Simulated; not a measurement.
# CdS (F-43m): S_i (6-fold void), q = −1

Aim: the structure, spin and electronic states of S_i (6-fold void) in CdS (F-43m) with charge −1. The model is a cell of 54 host atoms with 1 S put in.

Method: plane-wave PAW DFT, r2SCAN; relaxation and single points of a defect supercell at fixed charge in a uniform background.

## 1. Set-up

The cell holds 55 atoms: 27 Cd and 28 S. Its edges and angles: a = 12.471 Å, b = 12.471 Å, c = 12.471 Å, α = 60.0°, β = 60.0°, γ = 60.0°. It derives from CdS (space group F-43m). Nearest the centre at fractional (0.792, 0.792, 0.125): S55 at 0.00 Å, S54 at 2.44 Å, S44 at 2.44 Å, S32 at 2.44 Å, Cd37 at 2.44 Å, Cd13 at 2.44 Å, Cd51 at 2.44 Å, S50 at 3.82 Å. The cell carries charge −1.

The host's dielectric constants go in as inputs: 6.49 for the electrons alone, 10.34 with the ions, computed on the host (DFPT, PBEsol, on the r2SCAN cell), and a cell off the functional's own equilibrium shifts the ionic part.

The cell's shortest repeat is 12.5 Å.

The total moment is held at 1 μB.

## 2. Relaxation, r2SCAN

Random displacements of about 0.05 Å break the site symmetry at the start, so that the relaxation can reach a distorted minimum if there is one. Forces are taken at one point at (¼, ¼, ¼). The cell holds 1 electron more than the neutral one, with a uniform background that keeps it neutral on the whole. The electron count is odd, so at least one spin is unpaired; this run locks the moment at 1 μB.

Input file qm1_M1.relax/input.yaml:

```yaml
crystal:
  lattice:
    - [0.0, 8.81802968, 8.81802968]
    - [8.81802968, 0.0, 8.81802968]
    - [8.81802968, 8.81802968, 0.0]
  atoms:
    - { symbol: Cd, position: [0.0, 0.0, 0.0] }
    - { symbol: S, position: [0.25, 0.25, 0.25] }
    - { symbol: Cd, position: [0.0, 0.0, 0.33333333] }
    - { symbol: S, position: [0.25, 0.25, 0.58333333] }
    - { symbol: Cd, position: [0.0, 0.0, 0.66666667] }
    - { symbol: S, position: [0.25, 0.25, 0.91666667] }
    - { symbol: Cd, position: [0.0, 0.33333333, 0.0] }
    - { symbol: S, position: [0.25, 0.58333333, 0.25] }
    - { symbol: Cd, position: [0.0, 0.33333333, 0.33333333] }
    - { symbol: S, position: [0.25, 0.58333333, 0.58333333] }
    - { symbol: Cd, position: [0.0, 0.33333333, 0.66666667] }
    - { symbol: S, position: [0.25, 0.58333333, 0.91666667] }
    - { symbol: Cd, position: [0.0, 0.66666667, 0.0] }
    - { symbol: S, position: [0.25, 0.91666667, 0.25] }
    - { symbol: Cd, position: [0.0, 0.66666667, 0.33333333] }
    - { symbol: S, position: [0.25, 0.91666667, 0.58333333] }
    - { symbol: Cd, position: [0.0, 0.66666667, 0.66666667] }
    - { symbol: S, position: [0.25, 0.91666667, 0.91666667] }
    - { symbol: Cd, position: [0.33333333, 0.0, 0.0] }
    - { symbol: S, position: [0.58333333, 0.25, 0.25] }
    - { symbol: Cd, position: [0.33333333, 0.0, 0.33333333] }
    - { symbol: S, position: [0.58333333, 0.25, 0.58333333] }
    - { symbol: Cd, position: [0.33333333, 0.0, 0.66666667] }
    - { symbol: S, position: [0.58333333, 0.25, 0.91666667] }
    - { symbol: Cd, position: [0.33333333, 0.33333333, 0.0] }
    - { symbol: S, position: [0.58333333, 0.58333333, 0.25] }
    - { symbol: Cd, position: [0.33333333, 0.33333333, 0.33333333] }
    - { symbol: S, position: [0.58333333, 0.58333333, 0.58333333] }
    - { symbol: Cd, position: [0.33333333, 0.33333333, 0.66666667] }
    - { symbol: S, position: [0.58333333, 0.58333333, 0.91666667] }
    - { symbol: Cd, position: [0.33333333, 0.66666667, 0.0] }
    - { symbol: S, position: [0.58333333, 0.91666667, 0.25] }
    - { symbol: Cd, position: [0.33333333, 0.66666667, 0.33333333] }
    - { symbol: S, position: [0.58333333, 0.91666667, 0.58333333] }
    - { symbol: Cd, position: [0.33333333, 0.66666667, 0.66666667] }
    - { symbol: S, position: [0.58333333, 0.91666667, 0.91666667] }
    - { symbol: Cd, position: [0.66666667, 0.0, 0.0] }
    - { symbol: S, position: [0.91666667, 0.25, 0.25] }
    - { symbol: Cd, position: [0.66666667, 0.0, 0.33333333] }
    - { symbol: S, position: [0.91666667, 0.25, 0.58333333] }
    - { symbol: Cd, position: [0.66666667, 0.0, 0.66666667] }
    - { symbol: S, position: [0.91666667, 0.25, 0.91666667] }
    - { symbol: Cd, position: [0.66666667, 0.33333333, 0.0] }
    - { symbol: S, position: [0.91666667, 0.58333333, 0.25] }
    - { symbol: Cd, position: [0.66666667, 0.33333333, 0.33333333] }
    - { symbol: S, position: [0.91666667, 0.58333333, 0.58333333] }
    - { symbol: Cd, position: [0.66666667, 0.33333333, 0.66666667] }
    - { symbol: S, position: [0.91666667, 0.58333333, 0.91666667] }
    - { symbol: Cd, position: [0.66666667, 0.66666667, 0.0] }
    - { symbol: S, position: [0.91666667, 0.91666667, 0.25] }
    - { symbol: Cd, position: [0.66666667, 0.66666667, 0.33333333] }
    - { symbol: S, position: [0.91666667, 0.91666667, 0.58333333] }
    - { symbol: Cd, position: [0.66666667, 0.66666667, 0.66666667] }
    - { symbol: S, position: [0.91666667, 0.91666667, 0.91666667] }
    - { symbol: S, position: [0.791667, 0.791667, 0.125] }
  host:
    repeats: [3, 3, 3]
    atoms:
      - { symbol: Cd, position: [0.0, 0.0, 0.0] }
      - { symbol: S, position: [0.75, 0.75, 0.75] }
total_charge: -1
basis:
  ecutwfc: 500
  xc_grid: 2
hamiltonian:
  xc: r2scan
  pseudopotentials: { kind: paw, paw: { folder: soft_1 } }
kpoints:
  mp_grid: { grid: [1, 1, 1], shift: [0.25, 0.25, 0.25] }
magnetization:
  spin_polarized: true
  initial_magnetization: 1
  spin_locking: { lock_magnetization: hard }
scf:
  occupations: { method: fixed }
  max_iter: 80
output:
  forces: true
  charged_corrections:
    epsilon: 6.49
    static_epsilon: 10.34
    defect_position: [0.791667, 0.791667, 0.125]
relax:
  f_tol: 0.02
  max_steps: 80
  random_displacement: { amplitude: 0.05, seed: 1037 }
checkpoint:
  write: "../qm1_M1.relax.run"
  compress: false
  write_wavefunctions: true
  write_every: 100000
```

Run with:

```bash
dft run input.yaml --threads 32 --pin off --max-ram 56524MiB --backend cuda --events-out ev --progress --plain --runs-dir out --max-vram 78GiB
```

The program printed:

```text
[... repeated set-up lines and file paths are left out, and long positions are rounded to six places ...]
Warning: This run holds its total moment fixed (magnetization.spin_locking.lock_magnetization: hard) and mixes its density by anderson or broyden (scf.mixing.algorithm, typed or taken by auto). Slabs  [...]
Engine: dft, aarch64-unknown-linux-gnu
[...]
Pseudopotential: Cd, paw, valence charge 20, recommended cutoff 500 eV (meta_gga), soft_1/Cd.paw
Pseudopotential: S, paw, valence charge 6, recommended cutoff 500 eV (meta_gga), soft_1/S.paw
Functional definition: r2SCAN
[...]
Crystal: 55 atoms, lattice volume = 1371.338 Å³
Basis set: ecut = 500 eV, 34717 PW (Γ), exchange–correlation on 192×192×192 points (8 copies of the dense FFT grid, shifted against one another)
Bands: 426, of which v1, the nominal top of the filled ones, is band 355 counted from 1 (354 counted from 0)
[...]
SCF 3 converged in 7 iterations: F = -248636.084109 eV  dr2 = 4.54e-5
[...]
relax step   7: F+E_penalty+E_count = -248636.42002632 eV  Δ(F+E_penalty+E_count) = -8.515e-2 eV  max|allowed force component| = 3.135e-1 eV/Å  Δτ_max = 0.2000 Å  (10 SCF iters, dr2 threshold 2.54e-6  [...]
[... the SCF cycles and remarks between the steps are left out from here to the last step ...]
relax step  10: F+E_penalty+E_count = -248636.59170653 eV  Δ(F+E_penalty+E_count) = -4.983e-2 eV  max|allowed force component| = 8.858e-2 eV/Å  Δτ_max = 0.1951 Å  (10 SCF iters, dr2 threshold 2.38e-6  [...]
[...]
relax step  13: F+E_penalty+E_count = -248636.62036083 eV  Δ(F+E_penalty+E_count) = -8.498e-4 eV  max|allowed force component| = 5.859e-2 eV/Å  Δτ_max = 0.0474 Å  (11 SCF iters, accepted)
[...]
SCF 15 converged in 2 iterations: F = -248636.622352 eV  dr2 = 4.25e-8
[...]
--- Relaxed structure (14 steps of the walk, 14 accepted, 0 SCFs on fresh bases) ---
[...]
```

Wall time 25 s (1 × NVIDIA GB200 with 32 threads of Arm Neoverse V2, shared host); peak memory 3.1 GiB; 75 s of CPU time.

The steps of the relaxation:

| step | energy less that of the first step (eV) | largest force component (eV/Å) |
| --- | --- | --- |
| 1 | 0.0000 | 3.4183 |
| 2 | -1.9925 | 1.6682 |
| 3 | -2.5673 | 0.6935 |
| 4 | -2.7599 | 0.2237 |
| 5 | -2.7877 | 0.2059 |
| 6 | -2.8180 | 0.1018 |
| 7 | -2.9032 | 0.3135 |
| 8 | -2.9547 | 0.3296 |
| 9 | -3.0250 | 0.1268 |
| 10 | -3.0749 | 0.0886 |
| 11 | -3.0778 | 0.2263 |
| 12 | -3.1027 | 0.0490 |
| 13 | -3.1035 | 0.0586 |
| 14 | -3.1055 | 0.0156 |

The atoms that moved most (Å, from the sites as typed, ahead of the random displacement, the mean shift of all atoms taken out):

| atom | dx | dy | dz | length |
| --- | --- | --- | --- | --- |
| S55 | -0.571 | 0.076 | -0.725 | 0.926 |
| S44 | -0.505 | 0.396 | 0.453 | 0.786 |
| Cd51 | 0.344 | -0.249 | -0.280 | 0.509 |
| Cd49 | 0.205 | 0.405 | 0.160 | 0.481 |
| Cd13 | -0.244 | -0.087 | 0.301 | 0.397 |
| S32 | 0.348 | -0.136 | -0.106 | 0.389 |
| Cd37 | -0.064 | 0.326 | -0.091 | 0.345 |
| S26 | 0.138 | -0.054 | -0.298 | 0.333 |

The largest force component ends at 0.0156 eV/Å, within the tolerance of 0.02 eV/Å. The energy fell by 3.11 eV, counted from the randomly displaced start.

Neighbours of S55 at the end:

| atom | distance (Å) |
| --- | --- |
| Cd51 | 2.447 |
| Cd13 | 2.637 |
| S44 | 2.650 |
| Cd37 | 2.690 |
| Cd49 | 2.701 |
| S32 | 3.266 |
| S54 | 3.319 |
| S26 | 3.360 |
| S48 | 3.406 |

## 3. Single point

Defect states can disperse in a cell of this size, so the energy is taken again at a 2×2×2 shifted mesh, on the relaxed structure. This run also reports how far each state near the gap is spread, and the spin density at the nuclei.

The sampling is now a 2×2×2 shifted mesh.

Input file qm1_M1.point/input.yaml:

```yaml
crystal:
  checkpoint: "../qm1_M1.relax.run"
  host: checkpoint
total_charge: -1
basis:
  ecutwfc: 500
  xc_grid: 2
hamiltonian:
  xc: r2scan
  pseudopotentials: { kind: paw, paw: { folder: soft_1 } }
kpoints:
  mp_grid: { grid: [2, 2, 2], shift: [0.5, 0.5, 0.5] }
magnetization:
  spin_polarized: true
  initial_magnetization: 1
  spin_locking: { lock_magnetization: hard }
scf:
  occupations: { method: fermi_dirac, width: 0.01 }
  max_iter: 80
output:
  forces: true
  eigenvalues: true
  charged_corrections:
    epsilon: 6.49
    static_epsilon: 10.34
    defect_position: [0.791667, 0.791667, 0.125]
  eigenstates: { localisation: true }
  populations: true
  efg: {}
checkpoint:
  read: "../qm1_M1.relax.run"
  write: "../qm1_M1.point.run"
  compress: false
  write_wavefunctions: false
  write_every: 100000
```

The program printed:

```text
[...]
crystal.checkpoint: the structure is that of <dir>, a `relax` run, at its step 14: its result, under r2scan at a charge of -1 e; 55 atoms read, 0 with a starting moment; crystal.structure_sha256 for t [...]
Cd: output.efg is read without spin–orbit coupling, which moves field gradients at and beside such atoms by some per cent and up to a factor of two; PAW files take it under magnetization.noncollinear  [...]
[...]
Crystal: 55 atoms, lattice volume = 1371.338 Å³
Basis set: ecut = 500 eV, 34717 PW (Γ), exchange–correlation on 192×192×192 points (8 copies of the dense FFT grid, shifted against one another)
[...]
k-points: 4 of 8 (time reversal used)
[...]
SCF iter   1: F=—  HF=-248638.102013 eV  |F-HF|=—  |Δ(HF+E_count)|=         —  Δρ=7.57e-4 (↑7.18e-4 ↓7.57e-4)  dr2=4.31e-2  dr2_τ=3.76e-4  dr2_m=3.55e-4  M=1.000 μB ∫|m|=1.173 μB  β_m=1.20  ethr=6.92e [...]
[...]
SCF 1 converged in 11 iterations: F = -248638.102977 eV  dr2 = 2.57e-8
[...]
SCF converged after 11 iterations
[...]
--- Löwdin populations: 55 sites ---
[...]
spilling = 0.007265 (of n_electrons = 709.000000)
[...]
```

Run time: 13 s. Hardware: 1 × NVIDIA GB200 with 32 threads; peak memory 3.8 GiB; 2.7 min of CPU time.

Under r2SCAN at a 2×2×2 shifted mesh the largest force component on this structure is 0.09 eV/Å.

From eigenstates.tsv, first k-point; energies on the run's zero. The participation number counts the atoms that a state is spread over, of 55; bands count from 0.

| spin | band | energy (eV) | occupation | participation | largest share on | share |
| --- | --- | --- | --- | --- | --- | --- |
| down | 348 | 6.100 | 1.00 | 25.7 | S44 | 0.12 |
| down | 349 | 6.161 | 1.00 | 27.4 | S8 | 0.09 |
| down | 350 | 6.389 | 1.00 | 34.1 | S24 | 0.06 |
| down | 351 | 6.428 | 1.00 | 28.9 | S44 | 0.10 |
| down | 352 | 6.942 | 1.00 | 4.8 | S55 | 0.42 |
| down | 353 | 6.985 | 1.00 | 6.6 | S55 | 0.33 |
| down | 354 | 8.453 | 0.00 | 51.8 | S44 | 0.04 |
| down | 355 | 8.734 | 0.00 | 5.4 | S44 | 0.33 |
| down | 356 | 9.674 | 0.00 | 50.1 | Cd1 | 0.03 |
| down | 357 | 9.924 | 0.00 | 42.8 | Cd47 | 0.06 |
| down | 358 | 10.022 | 0.00 | 38.6 | Cd23 | 0.07 |
| up | 349 | 6.125 | 1.00 | 30.7 | S8 | 0.08 |
| up | 350 | 6.362 | 1.00 | 34.1 | S12 | 0.06 |
| up | 351 | 6.399 | 1.00 | 35.0 | S44 | 0.06 |
| up | 352 | 6.805 | 1.00 | 5.1 | S55 | 0.40 |
| up | 353 | 6.871 | 1.00 | 6.6 | S55 | 0.33 |
| up | 354 | 7.710 | 1.00 | 4.4 | S44 | 0.34 |
| up | 355 | 8.479 | 0.00 | 52.9 | Cd11 | 0.03 |
| up | 356 | 9.663 | 0.00 | 50.2 | Cd1 | 0.03 |
| up | 357 | 9.918 | 0.00 | 43.2 | Cd47 | 0.06 |
| up | 358 | 10.011 | 0.00 | 37.8 | Cd23 | 0.07 |
| up | 359 | 10.043 | 0.00 | 37.7 | Cd25 | 0.09 |

Under r2SCAN at the first k-point of a 2×2×2 shifted mesh, the highest filled state is spin up, spread over 4 of 55 atoms, and the lowest empty one, 0.74 eV above it, is spin down, spread over 52 of 55 atoms.

The largest moments in the atoms' spheres: S44 0.33, S55 0.28, S36 0.02, S32 0.02, S2 0.02, S8 0.01 μB.

Contact couplings A = (2/3) μ0 ge μB gN μN ρs / (2S h), for each element's most abundant magnetic isotope:

| atom | isotope | distance from the centre (Å) | contact spin density (e/Å³) | A (MHz) |
| --- | --- | --- | --- | --- |
| S44 | 33S | 2.89 | 1.97 | 100.4 |
| S55 | 33S | 0.92 | 1.80 | 91.6 |
| Cd15 | 111Cd | 3.73 | -0.559 | 78.9 |
| Cd37 | 111Cd | 2.10 | 0.474 | -66.9 |
| Cd51 | 111Cd | 2.76 | -0.473 | 66.7 |
| Cd9 | 111Cd | 4.80 | -0.460 | 64.8 |
| Cd13 | 111Cd | 2.73 | -0.328 | 46.2 |
| Cd41 | 111Cd | 5.56 | 0.270 | -38.1 |
| Cd49 | 111Cd | 3.38 | 0.221 | -31.2 |
| Cd21 | 111Cd | 5.07 | 0.206 | -29.0 |

From the caveats of place-levels on the r2SCAN run of this state at a 2×2×2 shifted mesh, each cut to its opening words:

- charge −1 (1 μB): its sublattices stand up to 0.0115 Å off the host's, which by the two runs' forces adds about +0.01 eV to its energy against the host's, and moves the band [...]
- charge −1 (1 μB): flagged: stability check not made

## 4. Summary of results

| Quantity | Value |
| --- | --- |
| charge | −1 |
| total moment | 1.00 μB, locked in the input |
| energy gained in the first finished relaxation of this state as set up | 3.11 eV, from the start as set up |
| largest displacement from the places given at the start | 0.93 Å |
| neighbours of S55 | Cd 2.45, Cd 2.64, S 2.65, Cd 2.69, Cd 2.70, S 3.27, S 3.32 Å |
| highest filled state at the first k-point | spin up, spread over 4 of 55 atoms |
| lowest empty state at the first k-point | 0.74 eV above it, spin down, spread over 52 of 55 atoms |
| largest moment in an atom's sphere | 0.33 μB on S44 |
| largest contact hyperfine coupling | 100 MHz (33S, S44) |

In words: At charge −1 the cell relaxes by 3.11 eV from its start (a figure that depends in part on that start) in its first finished relaxation; after the last one (r2SCAN) atoms stand up to 0.93 Å from the places given at the start; at the first k-point the highest filled state is spread over 4 of 55 atoms and the lowest empty one lies 0.74 eV above it. place-levels (r2SCAN) holds charge −1 at 1 μB, and puts (0/−1) at 2.77 eV (no change of the lowest state) and (−1/−2) at 1.71 eV (with band filling) (no change of the lowest state) above the valence top, with a gap of 1.54 eV. The energy fell by 3.106 eV from the randomly displaced start; against the sites as typed, S55 ends farthest off, by 0.93 Å, once the mean shift is taken out. S55 ends 0.92 Å from where it was put, so the defect's name tells the start alone. Against a neutral run at the same places, place-levels reads the difference in charge as narrow (1.75 Å where it is widest against the cell, wide from 1.76 Å); the carrier so read can be that of either run. What this leaves open: r2SCAN makes the gap too small and tends to spread out bound carriers; spin–orbit coupling, which can matter with heavy atoms, is left out.

[Logs are printed without paths, hosts, clocks, repeated set-up lines and the standing remarks that a program may print on its own settings, such as how far it seeks lower states.]

[Hosts, paths, dates, database ids (printed as entryN), source tags and the programs' standing remarks are cut or masked in the printed files.]

[A defect's name tells the site on which it was built; relaxed atoms can leave that site.]

[For some hosts the program warned that the k-mesh of the response run may be too coarse for force constants and the static dielectric constant; such warnings are not shown here.]
